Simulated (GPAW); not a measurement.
Two runs on InSe (R3m).

The database entry behind the starting cell differs from later determinations by our own check (c about 1.5 % long), so it need not match the best structure at ambient conditions.

Symmetry: R3m, No. 160, trigonal system. The conventional cell has a = 4.000 Å, b = 4.000 Å, c = 25.320 Å, α = 90.00°, β = 90.00°, γ = 120.00°. Nearest to In lie 3 Se at 2.64 Å and 1 In at 2.82 Å. Nearest to In lie 3 Se at 2.63 Å and 1 In at 2.82 Å. Se has 3 In at 2.64 Å nearest. Nearest to Se lie 3 In at 2.63 Å. Farther neighbours and most contacts between anions are not listed.

```
In Se
1.0
     2.00000    1.15470    8.44000
    -2.00000    1.15470    8.44000
     0.00000   -2.30940    8.44000
In Se
2 2
Direct
  0.00000 0.00000 0.00000
  0.11140 0.11140 0.11140
  0.61650 0.61650 0.61650
  0.82810 0.82810 0.82810
```

The cell and positions come from the Crystallography Open Database and are kept as given unless a step says otherwise.

The first (GPAW, G0W0 on LDA, PAW, 4×4×4 mesh, 249 bands, screening to 96 eV, Godby-Needs plasmon pole) moved the gap on the mesh from 0.21 eV to 1.04 eV.

Question: What gap does the second give (GPAW, G0W0 on LDA, extrapolated in the cutoff, PAW, 4×4×4 mesh, screening to 160 eV, Godby-Needs plasmon pole)?

1.08 eV, that is +0.04 eV from the first. 

These stock PAW sets were not made for GW; the filled d or f shell of Se lies in the frozen core, which bears on start and correction.

In the G0W0, extrapolated in the cutoff run levels were corrected at 2 k points alone, so a gap called «on the mesh» is the least over those, and an edge elsewhere would be missed.

Wall times in the study that this comes from, which may hold more runs than are used here (GPAW, LDA, InSe, 4 atoms, cutoff 450 eV), all on 8 MPI ranks of AMD EPYC 9R45 (Zen 5), shared host:

| run | k-mesh | bands | screening cutoff | frequencies | wall time |
| --- | --- | --- | --- | --- | --- |
| SCF | 8×8×8 | – | – | – | 20 s |
| states at fixed density | 4×4×4 | 547 | – | – | 23 s |
| G0W0 | 4×4×4 | 249 | 96 eV | plasmon pole | 3.7 min |
| G0W0 | 4×4×4 | – | 160 eV | plasmon pole | 18 min |

Each time is that of one step. Some steps read the files of earlier runs, which need not all be listed here.

[Paths, hosts, dates, memory and timing lines, banners, echoed tables and standing remarks are left out of the program output.]

[Logs are printed without paths, hosts, clocks, repeated set-up lines and the standing remarks that a program may print on its own settings, such as how far it seeks lower states.]

[Runs of the session that timed out or met a known fault of the program may be left out.]

[Hosts, paths, dates, database ids (printed as entryN), source tags and the programs' standing remarks are cut or masked in the printed files.]
